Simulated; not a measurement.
**Moving the knobs of a GW run on GaS (P6_3/mmc)**

Aim: change settings of a G0W0 run on GaS (P6_3/mmc) and see what moves.

Program: an electronic-structure code. Level of theory: G0W0 on PBE, plane waves, PAW; PAW set soft_1. Results are calculated unless marked as measured.

**1. The starting structure**

Symmetry: P6_3/mmc, No. 194, hexagonal system. Conventional cell: a = 3.585 Å, b = 3.585 Å, c = 15.500 Å, α = 90.00°, β = 90.00°, γ = 120.00°. Nearest to Ga lie 3 S at 2.34 Å and 1 Ga at 2.48 Å. Nearest to S lie 3 Ga at 2.34 Å. Farther neighbours and most contacts between anions are not listed.

The cell and positions come from the Crystallography Open Database and are kept as given unless a step says otherwise.

**2. The base run: 6×6×2 mesh, 391 empty bands, screening to 100 eV, PAW set soft_1 files**

Now the one-shot GW correction: screening in the RPA, then the self-energy of the levels asked for. This step takes PAW set soft_1 files.

Contents of input.yaml:

```yaml
crystal:
  lattice:
    - [3.585, 0.0, 0.0]
    - [-1.7925, 3.1047010726, 0.0]
    - [0.0, 0.0, 15.5]
  atoms:
    - { symbol: Ga, position: [0.3333333333, 0.6666666667, 0.17] }
    - { symbol: Ga, position: [0.6666666667, 0.3333333333, 0.67] }
    - { symbol: Ga, position: [0.3333333333, 0.6666666667, 0.33] }
    - { symbol: Ga, position: [0.6666666667, 0.3333333333, 0.83] }
    - { symbol: S, position: [0.3333333333, 0.6666666667, 0.6] }
    - { symbol: S, position: [0.6666666667, 0.3333333333, 0.1] }
    - { symbol: S, position: [0.3333333333, 0.6666666667, 0.9] }
    - { symbol: S, position: [0.6666666667, 0.3333333333, 0.4] }
kpoints:
  mp_grid: { grid: [6, 6, 2] }
hamiltonian:
  xc: pbe
  pseudopotentials: { kind: paw, paw: { folder: soft_1 } }
scf:
  occupations: { method: fixed }
gw:
  n_empty_bands: 391
  ecut_chi: 100
  qp_bands: [v2, c2]
  qp_kpoints: band_edges
  screening: { model: contour_deformation }
```

Command:

```
$ dft run input.yaml --threads 2 --pin off --max-ram 73728MiB --backend cuda --events-out ev --progress --plain --runs-dir out --devices 1 --max-vram 13GiB
```

Numbers of over 12 decimals in the logs are rounded to 6 here.

What it wrote:

```text
GPUs: using 1 of 1 available (devices: 1).
Engine: dft, x86_64-unknown-linux-gnu
Pseudopotentials: kind: paw
Pseudopotential: Ga, paw, valence charge 13, recommended cutoff 420 eV (normal), soft_1/Ga.paw
Pseudopotential: S, paw, valence charge 6, recommended cutoff 420 eV (normal), soft_1/S.paw
Functional definition: PBE
  parameter kappa = 0.804
  parameter beta = 0.066725
  exchange = pbe_x(kappa = kappa, mu = beta*pi^2/3)
  correlation = pbe_c(beta = beta)
device memory: the entry about to start is reckoned to put 1.8 GiB on a device that reports 66.1 GiB free (of which the cap on the GPU budget leaves the run 13.0 GiB)
GPU FFT provider: cuFFT
GPU libraries: cuBLAS 13.8.2, cuFFT 12.4.0, cuSOLVER 12.3.4
Crystal: 8 atoms, lattice volume = 172.520 Å³
Basis set: ecut = 420 eV, 3333 PW (Γ)
Bands: 46, of which v1, the nominal top of the filled ones, is band 38 counted from 1 (37 counted from 0)
Symmetry: 24 space group operations
Space group: P63/mmc (ITA 194), of the structure as read, at distance tolerance 5.6e-5 Å
k-points: 14 of 72
Non-local potential: Ga, projectors of the file, l = 0: 2, l = 1: 2, l = 2: 3, l = 3: 1
Non-local potential: S, projectors of the file, l = 0: 2, l = 1: 2, l = 2: 1
PAW form: soft (Blöchl's): semilocal exchange-correlation on the pseudo side does not see the compensation charge
PAW one-centre angular grid: Ga, 590 points (default); XC on 64 Gauss nodes
PAW one-centre angular grid: S, 110 points (default); XC on 64 Gauss nodes
Initial density: superposition of atomic densities (chi_scale 0.1, normalization cell, long waves kept (reshape's long-wave potential 0.58 eV rms))
Initial wavefunctions: pseudopotential atomic-orbital guess
GPU buffer pool allocated for 62208 grid points (all kernels)
GPU transforms: local potential and band sums: pruned to the plane-wave sphere, on 24×24×108
Functional: x = pbe(κ = 0.804, μ = 0.219515), c = pbe(β = 0.066725)
SCF iter   1: F=—  HF=-18747.583057 eV  |F-HF|=—  |Δ(HF+E_count)|=         —  Δρ=5.05e-2  dr2=9.63e0  ethr=3.10e-3  ⟨swp⟩=4.8  Hψ=2220  notcnv=0  defer=78
preconditioner: auto → Resta (q_TF=auto, 2.380 Å⁻¹)  ε∞=3.8  [insulator: Δε(μ)=1.269 eV  Ē_g=14.656 eV  n_scr=52 (ndim 8)  ℏωp=24.6 eV  f_vac=0.013  ε∞_Penn≈3.8]
SCF iter   2: F=—  HF=-18745.778314 eV  |F-HF|=—  |Δ(HF+E_count)|=    1.80e0  Δρ=2.39e-2  dr2=1.01e0  ethr=3.10e-3  ⟨swp⟩=4.0  Hψ=1514  notcnv=0  defer=61
SCF iter   3: F=—  HF=-18745.498433 eV  |F-HF|=—  |Δ(HF+E_count)|=   2.80e-1  Δρ=9.82e-3  dr2=1.65e-1  ethr=1.33e-3  ⟨swp⟩=3.3  Hψ=1210  notcnv=0  defer=80
SCF iter   4: F=—  HF=-18745.473169 eV  |F-HF|=—  |Δ(HF+E_count)|=   2.53e-2  Δρ=3.20e-3  dr2=1.42e-2  ethr=2.18e-4  ⟨swp⟩=2.9  Hψ=1176  notcnv=0  defer=84
[...]
E_xc         = -607.920049
  E_vxc        = -553.303019  (∫ρ·V_xc dr)
  E_paw        = -10400.658304  (= ΣΔE_a)
  E_vpaw       = -1667.388828  (= ΣTr[D̂ρ^β])
  E_aug_tail   = -0.000841  (compensation charges beyond the density's cutoff)
  E_ewald      = -5045.772784
  E_smearing   = -0.000000  (= −TS)
  E_closure    = -0.000000  (closes the sum)
  Σ components = -18745.475861   (vs F -18745.475861, Δ=0.00e0)
--- Band table (eV; the first three rows and the last of 14) ---
  k-point 0: bands = [... 34 lower, 4.9008, 4.9243, 4.9243, 6.3502, 7.9951, 8.6934, 9.1890, 9.3979, ... 4 higher]
  k-point 1: bands = [... 34 lower, 4.8943, 4.8943, 5.6242, 5.6242, 8.4352, 8.4352, 9.2753, 9.2753, ... 4 higher]
  k-point 2: bands = [... 34 lower, 4.4501, 4.5855, 5.2754, 6.1355, 9.0816, 9.3538, 9.4457, 9.7234, ... 4 higher]
  k-point 13: bands = [... 34 lower, 3.8014, 3.8014, 4.5164, 4.5164, 8.3502, 8.3502, 9.4121, 9.4121, ... 4 higher]
--- G₀W₀: contour deformation, 6 samples at zero and on the imaginary axis and 1 off it, 72 q-points, 391 empty bands' worth ---
  eigenvalues of the whole cell's RPA ε∞ on this k-mesh (on a slab, of 1 + 4πα/V) = 5.3252, 6.8243, 6.8243; static W/v taken at q = 0 is 0.150449
  bands read: the sum over 429 bands ends inside a degenerate multiplet in 7 slots, whose members it reads at an even weight; the widest, k=1: bands 429 to 432 (counted from 1) at 1/4 each
  gw.qp_kpoints: band_edges: 11 of 14 stored k-points solved, in 1 pass; an edge of the gap read off the rows below is read off those points alone
    valence top: of the k-points left out ik 9 came nearest to being solved in a further pass, in band 38 (counted from 1, as in the quasiparticle table): it holds the edge there only if its correction is more favourable than any solved in that band by at least 0.823 eV; those differ by 0.148 eV
    conduction bottom: of the k-points left out ik 10 came nearest to being solved in a further pass, in band 39 (counted from 1, as in the quasiparticle table): it holds the edge there only if its correction is more favourable than any solved in that band by at least 0.686 eV; those differ by 0.464 eV
    ik  band        ε_KS         Σx   Σc(E_QP)       V_xc       Z   E_QP_lin       E_QP  E_QP is
     0    37      4.9243   -19.2700     2.0751   -16.6139  0.7583     4.3386     4.3432  root
     0    38      6.3502   -17.5425     1.4550   -15.5188  0.7655     5.7780     5.7814  root
     0    39      7.9951   -10.4449    -3.7865   -14.7560  0.7898     8.5222     8.5196  root
     0    40      8.6934   -10.5413    -3.9678   -15.0855  0.7806     9.2737     9.2698  root
     1    37      5.6242   -16.7455     1.5072   -14.6348  0.7641     5.0158     5.0207  root
     1    38      5.6242   -16.7455     1.5072   -14.6348  0.7641     5.0158     5.0207  root
     1    39      8.4352   -10.8170    -3.7898   -15.1428  0.7831     8.9743     8.9712  root
     1    40      8.4352   -10.8170    -3.7898   -15.1428  0.7831     8.9743     8.9712  root
[...]
13    37      4.5164   -16.6470     1.8567   -14.0949  0.7606     3.8134     3.8210  root
    13    38      4.5164   -16.6470     1.8567   -14.0949  0.7606     3.8134     3.8210  root
    13    39      8.3502    -7.2154    -3.5318   -10.9153  0.7925     8.5187     8.5184  root
    13    40      8.3502    -7.2154    -3.5318   -10.9153  0.7925     8.5187     8.5184  root
[key lines of the parts left out:]
SCF converged after 9 iterations
Free energy (F): -18745.475861 eV
Fermi energy:    6.350155 eV
```

Wall time 55 s (1 × NVIDIA H100 80GB HBM3 (shared by 6 runs) with 2 threads of AMD EPYC 7R13 (Zen 3), shared host); peak memory 1.8 GiB.

Reading the cycles: dr2 is the Hartree energy of the density residual (eV), the measure of convergence; HF is the Harris–Foulkes estimate of the energy, which meets the free energy F at convergence.

Numbers from this step:

```
bands summed                                 : 429
RPA ε∞ on this mesh (eigenvalues)            : 5.325, 6.824, 6.824
plane waves in the screening matrix          : 367
q-points in the mesh                         : 72
G0W0 gap on the mesh                         : 2.348 eV
k of the valence top                         : 0, 0, 0
k of the conduction bottom                   : 0, -0.5, 0
starting gap on the mesh                     : 1.576 eV
Z at the valence top                         : 0.7655
Z at the conduction bottom                   : 0.7945
least direct G0W0 gap on the computed points : 2.738 eV
```

The gap on the mesh goes from 1.58 eV to 2.35 eV, a correction of +0.77 eV. Between the two edge states, bare exchange in place of the xc potential would open the gap by 5.72 eV, and correlation takes back 4.95 eV.

**3. Variant: potentials**

Other atomic data (norm-conserving) test the pseudisation: the cutoff goes from 420 to 1088.46 eV, with the same valence electrons.

This step: G0W0 on PBE, plane waves, norm-conserving pseudopotentials.

Changes to input.yaml since step 2:

```diff
@@ -18,3 +18,3 @@
   xc: pbe
-  pseudopotentials: { kind: paw, paw: { folder: soft_1 } }
+  pseudopotentials: { kind: nc }
 scf:
```

What it wrote:

```text
GPUs: using 1 of 1 available (devices: 1).
[...]
GPU FFT provider: cuFFT
GPU libraries: cuBLAS 13.8.2, cuFFT 12.4.0, cuSOLVER 12.3.4
Crystal: 8 atoms, lattice volume = 172.520 Å³
Basis set: ecut = 1088.45545 eV, 14087 PW (Γ)
Bands: 46, of which v1, the nominal top of the filled ones, is band 38 counted from 1 (37 counted from 0)
Symmetry: 24 space group operations
[...]
k-points: 14 of 72
[...]
GPU buffer pool allocated for 288000 grid points (all kernels)
[...]
SCF iter   1: F=—  HF=-9528.697606 eV  |F-HF|=—  |Δ(HF+E_count)|=         —  Δρ=4.19e-2  dr2=1.10e1  ethr=3.10e-3  ⟨swp⟩=5.5  Hψ=2466  notcnv=0  defer=69
[...]
SCF iter   9: F=-9526.517397 eV  HF=-9526.517397 eV  |F-HF|=4.59e-9  |Δ(HF+E_count)|=   2.33e-7  Δρ=1.91e-6  dr2=6.29e-9  ethr=1.32e-10  ⟨swp⟩=13.3  Hψ=2849  notcnv=0
SCF 1 converged in 9 iterations: F = -9526.517397 eV  dr2 = 6.29e-9
[...]
0    37      5.4428   -19.2647     2.0837   -16.6141  0.7584     4.8715     4.8759  root
     0    38      6.8606   -17.5345     1.4637   -15.5161  0.7656     6.3026     6.3058  root
     0    39      8.5106   -10.4807    -3.7768   -14.8076  0.7899     9.0635     9.0606  root
     0    40      9.2110   -10.5805    -3.9593   -15.1387  0.7806     9.8142     9.8099  root
     1    37      6.1356   -16.7362     1.5145   -14.6320  0.7641     5.5413     5.5459  root
     1    38      6.1356   -16.7362     1.5145   -14.6320  0.7641     5.5413     5.5459  root
     1    39      8.9513   -10.8537    -3.7803   -15.1937  0.7832     9.5143     9.5110  root
     1    40      8.9513   -10.8537    -3.7803   -15.1937  0.7832     9.5143     9.5110  root
[...]
13    37      5.0272   -16.6231     1.8642   -14.0779  0.7604     4.3390     4.3463  root
    13    38      5.0272   -16.6231     1.8642   -14.0779  0.7604     4.3390     4.3463  root
    13    39      8.8630    -7.2086    -3.5313   -10.9118  0.7925     9.0353     9.0349  root
    13    40      8.8630    -7.2086    -3.5313   -10.9118  0.7925     9.0353     9.0349  root
[key lines of the parts left out:]
SCF converged after 9 iterations
Free energy (F): -9526.517397 eV
Fermi energy:    6.860554 eV
```

The job ended after 99 s (1 × NVIDIA H100 80GB HBM3 (shared by 6 runs) with 2 threads; peak memory 3.2 GiB).

The G0W0 gap on the mesh is 2.345 eV.

Against the base:

```tsv
setting	base	variant
files	PAW set soft_1	norm-conserving
```

```tsv
quantity	variant	base
starting gap on the mesh	1.582	1.576
G0W0 gap on the mesh	2.345	2.348
least direct G0W0 gap on the computed points	2.755	2.738
Z at the valence top	0.766	0.766
Z at the conduction bottom	0.795	0.795
```

**4. Variant: potentials**

This step: G0W0 on PBE, plane waves, PAW.

Changes to input.yaml since step 3:

```diff
@@ -18,3 +18,3 @@
   xc: pbe
-  pseudopotentials: { kind: nc }
+  pseudopotentials: { kind: paw, source: dft }
 scf:
```

What it wrote:

```text
GPUs: using 1 of 1 available (devices: 1).
[...]
GPU FFT provider: cuFFT
GPU libraries: cuBLAS 13.8.2, cuFFT 12.4.0, cuSOLVER 12.3.4
Crystal: 8 atoms, lattice volume = 172.520 Å³
Basis set: ecut = 1020 eV, 12837 PW (Γ)
Bands: 65, of which v1, the nominal top of the filled ones, is band 54 counted from 1 (53 counted from 0)
Symmetry: 24 space group operations
[...]
k-points: 14 of 72
[...]
GPU buffer pool allocated for 388800 grid points (all kernels)
[...]
SCF iter   1: F=—  HF=-37271.834733 eV  |F-HF|=—  |Δ(HF+E_count)|=         —  Δρ=5.40e-2  dr2=1.30e1  ethr=3.10e-3  ⟨swp⟩=5.5  Hψ=3063  notcnv=0  defer=114
[...]
SCF iter   9: F=-37269.210601 eV  HF=-37269.210601 eV  |F-HF|=5.40e-9  |Δ(HF+E_count)|=   1.15e-6  Δρ=5.31e-6  dr2=2.71e-8  ethr=9.26e-11  ⟨swp⟩=16.3  Hψ=5579  notcnv=0
SCF 1 converged in 9 iterations: F = -37269.210601 eV  dr2 = 2.71e-8
[...]
0    53      5.6871   -19.2764     2.0891   -16.6197  0.7585     5.1150     5.1194  root
     0    54      7.1117   -17.5525     1.4679   -15.5275  0.7658     6.5513     6.5546  root
     0    55      8.7594   -10.4573    -3.7794   -14.7662  0.7900     9.2916     9.2889  root
     0    56      9.4585   -10.5530    -3.9613   -15.0962  0.7807    10.0444    10.0404  root
     1    53      6.3857   -16.7543     1.5182   -14.6422  0.7643     5.7871     5.7918  root
     1    54      6.3857   -16.7543     1.5182   -14.6422  0.7643     5.7871     5.7918  root
     1    55      9.1998   -10.8294    -3.7825   -15.1537  0.7832     9.7448     9.7417  root
     1    56      9.1998   -10.8294    -3.7825   -15.1537  0.7832     9.7448     9.7417  root
[...]
13    53      5.2765   -16.6568     1.8673   -14.1029  0.7606     4.5825     4.5899  root
    13    54      5.2765   -16.6568     1.8673   -14.1029  0.7606     4.5825     4.5899  root
    13    55      9.1121    -7.2170    -3.5267   -10.9166  0.7926     9.2853     9.2850  root
    13    56      9.1121    -7.2170    -3.5267   -10.9166  0.7926     9.2853     9.2850  root
[key lines of the parts left out:]
SCF converged after 9 iterations
Free energy (F): -37269.210601 eV
Fermi energy:    7.111678 eV
```

The job ended after 2 min (1 × NVIDIA H100 80GB HBM3 (shared by 6 runs) with 2 threads; peak memory 3.1 GiB; 2.9 min of CPU time).

The G0W0 gap on the mesh is 2.342 eV.

Against the base:

```tsv
setting	base	variant
files	PAW set soft_1	hard PAW
```

```tsv
quantity	variant	base
starting gap on the mesh	1.577	1.576
G0W0 gap on the mesh	2.342	2.348
least direct G0W0 gap on the computed points	2.734	2.738
Z at the valence top	0.766	0.766
Z at the conduction bottom	0.795	0.795
```

**5. Variant: frequency model**

A plasmon pole stands in for the full frequency dependence of the screening; this run shows what that costs in accuracy.

This step: G0W0 on PBE, plane waves, PAW; PAW set soft_1.

Changes to input.yaml since step 4:

```diff
@@ -18,3 +18,3 @@
   xc: pbe
-  pseudopotentials: { kind: paw, source: dft }
+  pseudopotentials: { kind: paw, paw: { folder: soft_1 } }
 scf:
@@ -26,2 +26,2 @@
   qp_kpoints: band_edges
-  screening: { model: contour_deformation }
+  screening: { model: godby_needs }
```

What it wrote:

```text
GPUs: using 1 of 1 available (devices: 1).
[...]
GPU FFT provider: cuFFT
GPU libraries: cuBLAS 13.8.2, cuFFT 12.4.0, cuSOLVER 12.3.4
Crystal: 8 atoms, lattice volume = 172.520 Å³
Basis set: ecut = 420 eV, 3333 PW (Γ)
Bands: 46, of which v1, the nominal top of the filled ones, is band 38 counted from 1 (37 counted from 0)
Symmetry: 24 space group operations
[...]
k-points: 14 of 72
[...]
GPU buffer pool allocated for 62208 grid points (all kernels)
[...]
SCF iter   1: F=—  HF=-18747.583057 eV  |F-HF|=—  |Δ(HF+E_count)|=         —  Δρ=5.05e-2  dr2=9.63e0  ethr=3.10e-3  ⟨swp⟩=4.8  Hψ=2220  notcnv=0  defer=78
[...]
SCF iter   9: F=-18745.475861 eV  HF=-18745.475861 eV  |F-HF|=6.92e-8  |Δ(HF+E_count)|=   1.26e-6  Δρ=3.68e-6  dr2=2.52e-8  ethr=1.32e-10  ⟨swp⟩=12.4  Hψ=3002  notcnv=0
SCF 1 converged in 9 iterations: F = -18745.475861 eV  dr2 = 2.52e-8
[...]
0    37      4.9243   -19.2700     2.0886   -16.6139  0.7784     4.3545     4.3567  root
     0    38      6.3502   -17.5425     1.4595   -15.5188  0.7827     5.7842     5.7859  root
     0    39      7.9951   -10.4449    -3.7641   -14.7560  0.8017     8.5436     8.5420  root
     0    40      8.6934   -10.5413    -3.9346   -15.0855  0.7962     9.3050     9.3029  root
     1    37      5.6242   -16.7455     1.4948   -14.6348  0.7841     5.0060     5.0083  root
     1    38      5.6242   -16.7455     1.4948   -14.6348  0.7841     5.0060     5.0083  root
     1    39      8.4352   -10.8170    -3.7598   -15.1428  0.7973     9.0030     9.0013  root
     1    40      8.4352   -10.8170    -3.7598   -15.1428  0.7973     9.0030     9.0013  root
[...]
13    37      4.5164   -16.6470     1.8430   -14.0949  0.7817     3.8037     3.8073  root
    13    38      4.5164   -16.6470     1.8430   -14.0949  0.7817     3.8037     3.8073  root
    13    39      8.3502    -7.2154    -3.5494   -10.9153  0.8067     8.5009     8.5007  root
    13    40      8.3502    -7.2154    -3.5494   -10.9153  0.8067     8.5009     8.5007  root
[key lines of the parts left out:]
SCF converged after 9 iterations
Free energy (F): -18745.475861 eV
Fermi energy:    6.350155 eV
```

The job ended after 44 s (1 × NVIDIA H100 80GB HBM3 (shared by 6 runs) with 2 threads; peak memory 2.3 GiB).

The G0W0 gap on the mesh is 2.329 eV.

Against the base:

```tsv
setting	base	variant
frequency model	contour deformation	plasmon pole
```

```tsv
quantity	variant	base
starting gap on the mesh	1.576	1.576
G0W0 gap on the mesh	2.329	2.348
least direct G0W0 gap on the computed points	2.756	2.738
Z at the valence top	0.783	0.766
Z at the conduction bottom	0.808	0.795
```

**6. What came out**

```yaml
base: 2.35 eV, 55 s
potentials: 2.34 eV, 99 s
potentials: 2.34 eV, 2 min
frequency_model: 2.33 eV, 44 s
```

**Reading.** Potentials: the gap moves by −0.003 eV (the plane-wave cutoff goes from 420 to 1088.46 eV). Potentials: the gap moves by −0.01 eV and the time by a factor of 2.1 (the plane-wave cutoff goes from 420 to 1020 eV). Frequency model: the gap moves by −0.02 eV. All runs here use a coarse mesh and modest cutoffs; they test settings and are not final values. The many-body steps are scalar-relativistic: spin-orbit coupling is not in them.

[Paths, hosts, dates, memory and timing lines, banners, echoed tables and standing remarks are left out of the program output.]

[Logs are printed without paths, hosts, clocks, repeated set-up lines and the standing remarks that a program may print on its own settings, such as how far it seeks lower states.]

[Runs of the session that timed out or met a known fault of the program may be left out.]

[Cells called generated may have been cut or substituted from an entry of the Crystallography Open Database or the Materials Project.]

[Hosts, paths, dates, database ids (printed as entryN), source tags and the programs' standing remarks are cut or masked in the printed files.]
